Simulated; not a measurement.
# Charge state +1 of Na_Al in AlN (P6_3mc), part 2 of 2

Aim: the structure, spin and electronic states of Na_Al in AlN (P6_3mc) with charge +1. The model is a cell of 72 host atoms with 1 Al taken out and 1 Na put in.

Plane-wave PAW DFT, r2SCAN; relaxation and single points of a defect supercell at fixed charge in a uniform background.

So far: The structure; Geometry, r2SCAN.

### Step 2. Geometry, r2SCAN (continued)

Level of this step: plane-wave PAW DFT, r2SCAN; relaxation of all atoms of a defect supercell at fixed charge in a uniform background; PAW set soft_1.

Step by step:

| step | energy less that of the first step (eV) | largest force component (eV/Å) |
| --- | --- | --- |
| 1 | 0.0000 | 4.1244 |
| 2 | -2.9038 | 2.1993 |
| 3 | -3.7495 | 1.7236 |
| 4 | -4.2362 | 0.3520 |
| 5 | -4.0655 | 1.3936 |
| 6 | -4.2727 | 0.0652 |
| 7 | -4.2738 | 0.0218 |
| 8 | -4.2739 | 0.0087 |

Relaxation step 5 was tried and not accepted.

The atoms that moved most (Å, from the sites as typed, ahead of the random displacement):

```
atom      dx      dy      dz  length
 N11  -0.268  -0.149  -0.102   0.324
 N43  -0.005   0.306  -0.101   0.322
 N40   0.003  -0.001   0.314   0.314
 N35   0.186  -0.108  -0.060   0.223
Al45   0.005   0.066   0.053   0.085
Al13  -0.055  -0.037   0.052   0.084
 Al9  -0.028  -0.019  -0.074   0.082
Al41   0.002   0.033  -0.074   0.081
```

The largest force component ends at 0.0087 eV/Å, within the tolerance of 0.02 eV/Å. The energy fell by 4.27 eV, counted from the randomly displaced start.

Neighbours of Na34 at the end:

```csv
atom,distance (Å)
N35,2.159
N11,2.175
N43,2.175
N40,2.241
N36,3.010
Al33,3.104
Al9,3.110
Al41,3.110
Al10,3.112
Al42,3.113
Al13,3.153
Al45,3.155
Al2,3.159
Al66,3.161
```

### Step 3. Single point

Defect states can disperse in a cell of this size, so the energy is taken again at a 2×2×2 shifted mesh, on the relaxed structure. This run also reports how far each state near the gap is spread, and the spin density at the nuclei.

The sampling is now a 2×2×2 shifted mesh.

The input, qp1_M1.point/input.yaml:

```yaml
crystal:
  checkpoint: "../qp1_M1.relax.run"
  host: checkpoint
total_charge: 1
basis:
  ecutwfc: 500
  xc_grid: 2
hamiltonian:
  xc: r2scan
  pseudopotentials: { kind: paw, paw: { folder: soft_1 } }
kpoints:
  mp_grid: { grid: [2, 2, 2], shift: [0.5, 0.5, 0.5] }
magnetization:
  spin_polarized: true
  initial_magnetization: 1
  spin_locking: { lock_magnetization: hard }
scf:
  occupations: { method: fermi_dirac, width: 0.01 }
  max_iter: 60
output:
  forces: true
  eigenvalues: true
  charged_corrections:
    epsilon: [4.49, 4.49, 4.72]
    static_epsilon: [8.15, 8.15, 9.65]
    defect_position: [0.444444, 0.555556, 0.499602]
  eigenstates: { localisation: true }
  populations: true
  efg: {}
  band_densities: [{ bands: [v1, v1] }, { bands: [c1, c1] }]
  write_density: true
  write_potential: true
  volumetric_format: npy
checkpoint:
  read: "../qp1_M1.relax.run"
  write: "../qp1_M1.point.run"
  compress: false
  write_wavefunctions: false
  write_every: 100000
```

The run is started by

```sh
dft run input.yaml --threads 4 --pin off --max-ram 15073MiB --backend cpu --events-out ev --progress --plain --runs-dir out
```

Numbers of over 12 decimals in the logs are rounded to 6 here.

Output:

```text
[...]
crystal.checkpoint: the structure is that of <dir>, a `relax` run, at its step 8: its result, under r2scan at a charge of 1 e; 72 atoms read, 0 with a starting moment; crystal.structure_sha256 for this input is
[...]
Crystal: 72 atoms, lattice volume = 748.907 Å³
Basis set: ecut = 500 eV, 18913 PW (Γ), exchange–correlation on 144×144×150 points (8 copies of the dense FFT grid, shifted against one another)
Bands: 219, of which v1, the nominal top of the filled ones, is band 147 counted from 1 (146 counted from 0)
Symmetry: 1 space group operations
[...]
k-points: 4 of 8 (time reversal used)
[...]
Stability of the state it starts from, as read at its close in the collinear treatment: not read, because the mixer in use, unlike msr1, does not test its closes by its own steps (another_mixer); its run was given moments
Starting moments: Σ|m| = 1 μB on 72 of 72 sites; this step starts from the density that it was given
[...]
SCF iter  11: F=-34373.526071 eV  HF=-34373.526071 eV  |F-HF|=9.01e-9  |Δ(HF+E_count)|=   3.70e-8  Δρ=1.68e-6 (↑1.56e-6 ↓1.68e-6)  dr2=4.88e-8  dr2_τ=4.87e-10  dr2_m=9.93e-10  M=1.000 μB ∫|m|=3.186 μB  ethr=3.41e-11  ⟨swp⟩=11.5  Hψ=10704  notcnv=0
SCF 1 converged in 11 iterations: F = -34373.526071 eV  dr2 = 4.88e-8
[...]
this state was not tested for a lower state beside it, because the mixer in use, unlike msr1, does not test its closes by its own steps (another_mixer; see scf.mixing.algorithm and scf.lower_state_search)
SCF converged after 11 iterations
Magnetization: 1.0000 μB (147.0000 up, 146.0000 down)
Absolute magnetization: 3.1950 μB (∫|ρ↑−ρ↓|, with the PAW one-centre terms)
[...]
Per-site moments (μB) at R_I (Å): [(-0.000129531, 0.776444), (-0.000637045, 0.768967), (0.00328677, 0.771452), [... 69 left out ...]
Free energy (F): -34373.526071 eV
[...]
Internal energy: -34373.526071 eV  (E = F + TS)
E sigma→0 (E₀):  -34373.526071 eV
Fermi energy:    7.289258 (↑ 7.115532, ↓ 7.296717) eV
[...]
--- Forces (eV/Å), atoms counted from 1 ---
  atom   1  Al     0.00740729    -0.02580558    -0.03053249
  atom   2  Al     0.04297894     0.09182743     0.00083901
  [... 8 atoms left out ...]
  atom  11  N      0.04140862     0.00861426     0.02698034
  [... 14 atoms left out ...]
  atom  26  Al    -0.05007849    -0.11736443     0.00409300
  [... 6 atoms left out ...]
  atom  33  Al    -0.00835091     0.00457117    -0.16511340
  atom  34  Na    -0.01119929     0.00923075    -0.00589471
  atom  35  N      0.09506363    -0.05871055     0.00763185
  atom  36  N     -0.00800639     0.01033276    -0.00175064
  atom  37  Al     0.05848727    -0.02423807     0.00617970
  [... 2 atoms left out ...]
  atom  40  N     -0.02036345     0.00681634     0.05444452
  [... 2 atoms left out ...]
  atom  43  N      0.01044154    -0.03887908     0.01549901
  [... 14 atoms left out ...]
  atom  58  Al     0.08483113     0.10063546     0.01751960
  [... 14 atoms left out ...]
  max |Σ_I F_I| component: 3.17e-2 eV/Å
--- PAW observables at the nuclei: V_zz in 10²¹ V/m², potentials from the cell's mean, atoms counted from 1 ---
  [... 20 lines on atoms farther from the defect left out ...]
  atom  11  N  V_zz =    +8.108611   η = 0.0169   by run symmetry: allowed
            electrostatic potential = -515.933214 V   contact ρ = 1413.292585 e/Å³   contact ρ_s (e/Å³): all electrons +0.587217, valence +1.261373
  [... 28 lines on atoms farther from the defect left out ...]
  atom  26  Al V_zz =    -1.344545   η = 0.1912   by run symmetry: allowed
[...]
atom  33  Al V_zz =    +0.419892   η = 0.6507   by run symmetry: allowed
[...]
atom  34  Na V_zz =    -0.788140   η = 0.9065   by run symmetry: allowed
[...]
atom  35  N  V_zz =    +3.238991   η = 0.0534   by run symmetry: allowed
[...]
atom  36  N  V_zz =    +0.445250   η = 0.3707   by run symmetry: allowed
[...]
atom  37  Al V_zz =    +1.459877   η = 0.0360   by run symmetry: allowed
[...]
atom  40  N  V_zz =    +9.420736   η = 0.0122   by run symmetry: allowed
[...]
atom  43  N  V_zz =    +8.113097   η = 0.0166   by run symmetry: allowed
[...]
atom  58  Al V_zz =    -1.355921   η = 0.1977   by run symmetry: allowed
[...]
F Makov-Payne    = n/a  (the rows are of the electrons' constant alone; dft place-levels tells what screens the charge)
[...]
--- Band table (eV; the first three rows and the last of 8) ---
[...]
[... further k-points left out ...]
--- Löwdin populations: 72 sites ---
  site symbol       q [e]    m [muB]
     0     Al      1.8519     0.0002
     1     Al      1.8699    -0.0185
  [... 8 atoms left out ...]
    10      N      5.8600     0.6786
  [... 14 atoms left out ...]
    25     Al      1.8735    -0.0106
  [... 6 atoms left out ...]
    32     Al      1.8688    -0.0075
    33     Na      8.1760     0.0008
    34      N      6.0169     0.2934
    35      N      6.0485     0.0379
    36     Al      1.8642     0.0219
  [... 2 atoms left out ...]
    39      N      5.8131    -0.7516
  [... 2 atoms left out ...]
    42      N      5.8600     0.6786
  [... 14 atoms left out ...]
    57     Al      1.8735    -0.0107
  [... 14 atoms left out ...]
  spilling = 0.008058 (of n_electrons = 293.000000)
--- Band densities, each state counted as filled ---
  window                                       electrons  max residual (eV)  cut levels
  bands: [v1, v1]                    1.000000 + 1.000000             2.6e-4           0
  bands: [c1, c1]                    1.000000 + 1.000000             2.5e-4           0
```

The job ended after 3.6 min (4 threads of Arm Neoverse V1, shared host; peak memory 4.6 GiB).

Under r2SCAN at a 2×2×2 shifted mesh the largest force component on this structure is 0.17 eV/Å, so it isn't at rest in these settings.

States next to the filling edge at the first k-point, on the run's own zero (eigenstates.tsv). The participation number counts the atoms that a state is spread over, of 72; bands count from 0.

```
spin  band  energy (eV)  occupation  participation  largest share on  share
down   140        6.318        1.00           37.6               N51   0.06
down   141        6.423        1.00           38.4               N52   0.06
down   142        6.478        1.00           40.2               N68   0.05
down   143        6.519        1.00           33.2               N35   0.08
down   144        6.586        1.00           42.7               N23   0.04
down   145        6.987        1.00            6.2               N35   0.37
down   146        7.612        0.00            5.3               N43   0.30
down   147        7.811        0.00            6.7               N11   0.23
down   148       12.857        0.00           63.7              Al18   0.03
down   149       12.890        0.00           57.4              Al53   0.04
down   150       13.010        0.00           64.5               N72   0.03
  up   141        6.276        1.00           38.9               N20   0.05
  up   142        6.384        1.00           37.4               N35   0.06
  up   143        6.413        1.00           38.0               N35   0.05
  up   144        6.501        1.00           38.4               N35   0.05
  up   145        6.579        1.00           40.5               N24   0.04
  up   146        6.632        1.00            8.6               N35   0.31
  up   147        7.627        0.00            3.0               N40   0.56
  up   148       12.836        0.00           64.6              Al18   0.03
  up   149       12.864        0.00           58.3              Al53   0.03
  up   150       13.000        0.00           64.7               N72   0.03
  up   151       13.098        0.00           61.2               Al5   0.03
```

Under r2SCAN at the first k-point of a 2×2×2 shifted mesh, the highest filled state is spin down, spread over 6 of 72 atoms, and the lowest empty one, 0.62 eV above it, is spin down, spread over 5 of 72 atoms.

Valence electrons by atom (Löwdin), nearest atoms first, with the excess over far atoms of the same element, which can also hold differences between inequivalent host sites (the log counts sites from 0):

```csv
atom,distance from the centre (Å),electrons,excess
Na34,0.06,8.176,-
N35,2.11,6.017,-0.039
N43,2.21,5.860,-0.196
N11,2.21,5.860,-0.196
N40,2.21,5.813,-0.243
N36,3.04,6.048,-0.008
Al33,3.09,1.869,0.017
Al26,3.12,1.874,0.021
```

The largest moments in the atoms' spheres: N40 -0.51, N11 0.45, N43 0.45, N35 0.19, N59 0.09, N27 0.09 μB.

Spin density in the ac plane at fractional y = 0.556, through the centre, with atoms of Al and N and Na within 0.45 Å of it.

Ten even steps from '_' (-8.46 × 1e-1 e/Å³) to '@' (0.37 × 1e-1 e/Å³), each cell a mean:
```
@@@@@@@@@@@@@@@@@@@@@@@@@@@@@@@@@@@@@@@@@@@@@@@@@@@@
@@@@@@@@@@@@@@@@@@@@@@@@@@@@@@@@@@@@@@@@@@@@@@@@@@@@
@@@@@@@@@@@@@@@@@@@@@@@@@@@@@@@@@@@@@@@@@@@@@@@@@@@@
@@@@@@@@@@@@@@@@@@@@@@@@@@@@@@@@@@@@@@@@@@@@@@@@@@@@
@@@@@@@@@@@@@@@@@@@@%%**##%%@@@@@@@@@@@@@@@@@@@@@@@@
@@@@@@@@@@@@@@@@@@@@##__::%%@@@@@@@@@@@@@@@@@@@@@@@@
@@@@@@@@@@@@@@@@@@@@%%--++@@@@@@@@@@@@@@@@@@@@@@@@@@
@@@@@@@@@@@@@@@@@@@@##__::%%@@@@@@@@@@@@@@@@@@@@@@@@
@@@@@@@@@@@@@@@@@@@@%%**##%%@@@@@@@@@@@@@@@@@@@@@@@@
@@@@@@@@@@@@@@@@@@@@@@@@@@@@@@@@@@@@@@@@@@@@@@@@@@@@
@@@@@@@@@@@@@@@@@@@@@@@@@@@@@@@@@@@@@@@@@@@@@@@@@@@@
@@@@@@@@@@@@@@@@@@@@@@@@@@@@@@@@@@@@@@@@@@@@@@@@@@@@
@@@@@@@@@@@@@@@@@@@@@@@@@@@@@@@@@@@@@@@@@@@@@@@@@@@@
@@@@@@@@@@@@@@@@@@@@@@@@@@@@@@@@@@@@@@@@@@@@@@@@@@@@
@@@@@@@@@@@@@@@@@@@@@@@@@@@@@@@@@@@@@@@@@@@@@@@@@@@@
@@@@@@@@@@@@@@@@@@@@@@@@@@@@@@@@@@@@@@@@@@@@@@@@@@@@
@@@@@@@@@@@@@@@@@@@@@@@@@@@@@@@@@@@@@@@@@@@@@@@@@@@@
@@@@@@@@@@@@@@@@@@@@@@@@@@@@@@@@@@@@@@@@@@@@@@@@@@@@
@@@@@@@@@@@@@@@@@@@@@@@@@@@@@@@@@@@@@@@@@@@@@@@@@@@@
@@@@@@@@@@@@@@@@@@@@@@@@@@@@@@@@@@@@@@@@@@@@@@@@@@@@
@@@@@@@@@@@@@@@@@@@@@@@@@@@@@@@@@@@@@@@@@@@@@@@@@@@@
@@@@@@@@@@@@@@@@@@@@@@@@@@@@@@@@@@@@@@@@@@@@@@@@@@@@
@@@@@@@@@@@@@@@@@@@@@@@@@@@@@@@@@@@@@@@@@@@@@@@@@@@@
@@@@@@@@@@@@@@@@@@@@@@@@@@@@@@@@@@@@@@@@@@@@@@@@@@@@
```
Columns run along a (9.3 Å), rows up along c (10.0 Å). Atoms in or near the plane, at fractional coordinates: Al at (0.11, 0.50), N at (0.11, 0.19), Al at (0.11, 0.00), N at (0.11, 0.69), Na at (0.44, 0.50), N at (0.44, 0.19), Al at (0.44, 0.00), N at (0.44, 0.72), Al at (0.78, 0.50), N at (0.78, 0.19), Al at (0.78, 0.00), N at (0.78, 0.69).

Electrostatic potential energy in the ac plane at fractional y = 0.556, through the centre, with atoms of Al and N and Na within 0.45 Å of it. With pseudopotentials it is smooth inside the atoms' cores, unlike the true potential.

Ten even steps from '_' (-39 eV) to '@' (11 eV), each cell a mean:
```
##**%%@@####@@@@@@####@@%%**%%@@@@%%**%%@@%%**%%@@@@
@@##****##%%@@@@@@%%##****##@@@@@@@@%%******%%@@@@@@
@@@@%%%%@@@@@@@@@@@@@@%%%%@@@@@@@@@@@@%%%%%%@@@@@@@@
@@@@@@@@@@@@@@@@@@@@@@@@@@@@@@@@@@@@@@@@@@@@@@@@@@@@
@@@@@@@@@@@@%%%%%%@@@@%%%%@@@@%%%%%%@@@@@@@@@@%%%%%%
%%@@####%%%%####%%%%++..::**%%####%%@@%%##%%@@%%####
%%**..__==%%%%%%%%%%--____++%%%%%%%%##--__::##%%##%%
@@++____--%%@@@@@@@@**::--##@@@@@@@@##..__..##@@@@@@
@@%%++==##@@@@@@@@@@@@%%%%@@@@@@@@@@@@**==**@@@@@@@@
@@%%####%%@@@@@@@@@@@@%%@@@@@@@@@@@@@@%%####@@@@@@@@
%%**####**%%@@@@@@%%++--==%%@@@@@@@@##**##**##%%@@@@
####@@@@####@@@@@@##______++@@@@@@%%**%%@@@@**%%@@@@
##**%%%%**##@@@@@@%%..____**@@@@@@%%##%%@@%%**%%@@@@
@@##****##@@@@@@@@@@##++##%%@@@@@@@@%%******%%@@@@@@
@@@@%%%%@@@@@@@@@@@@@@@@@@@@@@@@@@@@@@@@%%@@@@@@@@@@
@@@@@@@@@@@@@@@@@@@@@@@@@@@@@@@@@@@@@@@@@@@@@@@@@@@@
@@@@@@@@@@@@%%%%%%@@@@@@@@@@@@%%%%%%@@@@@@@@@@%%%%%%
%%@@####%%@@####%%@@%%**##%%%%####%%@@%%##%%@@%%####
%%**....==%%%%##%%%%==__..**%%%%##%%##--__--##%%####
@@++____--%%@@%%@@%%--____++@@@@@@@@##..__..##@@@@@@
@@%%====##@@@@@@@@@@##++++%%@@@@@@@@@@**--++@@@@@@@@
@@%%####%%@@@@@@@@@@%%####%%@@@@@@@@@@%%####@@@@@@@@
%%**####**%%@@@@@@##**####**%%@@@@@@##**##**##@@@@@@
####@@@@####@@@@@@####@@@@####@@@@%%**%%@@@@**%%@@@@
```
Columns run along a (9.3 Å; values clipped at the 3rd and 97th percentile), rows up along c (10.0 Å). Atoms in or near the plane, at fractional coordinates: Al at (0.11, 0.50), N at (0.11, 0.19), Al at (0.11, 0.00), N at (0.11, 0.69), Na at (0.44, 0.50), N at (0.44, 0.19), Al at (0.44, 0.00), N at (0.44, 0.72), Al at (0.78, 0.50), N at (0.78, 0.19), Al at (0.78, 0.00), N at (0.78, 0.69).

Valence density in the ac plane at fractional y = 0.556, through the centre, with atoms of Al and N and Na within 0.45 Å of it. It is the smooth field of the valence electrons, not physical close to the nuclei.

Ten steps, logarithmic in the rise over the least value, from '_' (0 e/Å³) to '@' (18 e/Å³), each cell a mean:
```
::..______::::::::..______..::::::::..______..::::::
::..____....::::::....____..::::::::..______..::::::
..________..........________..........______........
______________..______....____....______________....
__..........____....::----::..______..........______
..--====--::..__..--==++++==::..__..::--==--::..__..
::==****++--......--++****++::....::--++**++==::....
::==****++--..__..::==++++--::..__::==++****==::....
..--++++==::..____..::::::..______..--==++==--..____
..::----::..__________....__________..::--::..______
__........________..==**++::__________........______
..________....____::##@@@@++____......______........
::..____........__::##@@%%==......::..______..::::::
::..____....::..____::==--..__..::::....____..::::::
..________......______________........______........
________________________________________________....
__........________..........________..........______
..----==--::..__..::--====--::..__..::--==--::..__..
::==++**++--......--++****==::....::--++**++==::....
::++****++--......--++****==::....::==++****==::....
::--++++==::..__..::==++==--..____..--==++==--..____
..::----::..______..::::::::..______..::--::..______
__..........________........________..........______
..________..........________..........______........
```
Columns run along a (9.3 Å), rows up along c (10.0 Å). Atoms in or near the plane, at fractional coordinates: Al at (0.11, 0.50), N at (0.11, 0.19), Al at (0.11, 0.00), N at (0.11, 0.69), Na at (0.44, 0.50), N at (0.44, 0.19), Al at (0.44, 0.00), N at (0.44, 0.72), Al at (0.78, 0.50), N at (0.78, 0.19), Al at (0.78, 0.00), N at (0.78, 0.69).

From the caveats of place-levels on the r2SCAN run of this state at a 2×2×2 shifted mesh, each cut to its opening words:

- charge +1 (1 μB): its alignment with the host at atomic sites is doubtful: the mean over the far sites moves by -0.0688 eV from their farther parts to their nearer, more than [...]
- charge +1 (1 μB): its displacements don't fall off away from the defect: farther atoms stand 0.017 Å off the host's places
- charge +1 (1 μB): flagged: stability check not made

### Step 4. Summary of results

| Quantity | Value |
| --- | --- |
| charge | +1 |
| total moment | 1.00 μB, locked in the input |
| energy over the lowest state of this charge, uncorrected | 0.09 eV |
| energy gained in the first finished relaxation of this state as set up | 4.27 eV, from the randomly displaced start |
| largest displacement from the ideal sites | 0.32 Å |
| neighbours of Na34 | N 2.16, N 2.18, N 2.18, N 2.24, N 3.01, Al 3.10, Al 3.11, Al 3.11, Al 3.11, Al 3.11, Al 3.15, Al 3.15, Al 3.16, Al 3.16 Å |
| correction by place-levels, image charge and alignment (r2SCAN) | 0.16 eV |
| move of Na34 off its site | 0.06 Å |
| highest filled state at the first k-point | spin down, spread over 6 of 72 atoms |
| lowest empty state at the first k-point | 0.62 eV above it, spin down, spread over 5 of 72 atoms |
| largest moment in an atom's sphere | -0.51 μB on N40 |

In words: At charge +1 the cell relaxes by 4.27 eV from its start (a figure that depends in part on that start) in its first finished relaxation; after the last one (r2SCAN) atoms stand up to 0.32 Å from the ideal sites; at the first k-point the highest filled state is spread over 6 of 72 atoms and the lowest empty one lies 0.62 eV above it. place-levels (r2SCAN) holds charge +1 at 3 μB (lowest) and 1 μB (0.08 eV over the lowest), and puts (+1/0) at 0.30 eV above the valence top, with a gap of 4.88 eV. Another run of this charge, with another spin or start, lies 0.09 eV lower under r2SCAN at a 2×2×2 shifted mesh, a margin that sampling or further relaxation can turn. The energy fell by 4.274 eV from the randomly displaced start; against the sites as typed, N11 ends farthest off, by 0.32 Å. Limits: r2SCAN makes the gap too small and tends to spread out bound carriers; force components of up to 0.17 eV/Å remain in a run at the final settings.

[Logs are printed without paths, hosts, clocks, repeated set-up lines and the standing remarks that a program may print on its own settings, such as how far it seeks lower states.]

[Hosts, paths, dates, database ids (printed as entryN), source tags and the programs' standing remarks are cut or masked in the printed files.]

[A defect's name tells the site on which it was built; relaxed atoms can leave that site.]

[For some hosts the program warned that the k-mesh of the response run may be too coarse for force constants and the static dielectric constant; such warnings are not shown here.]
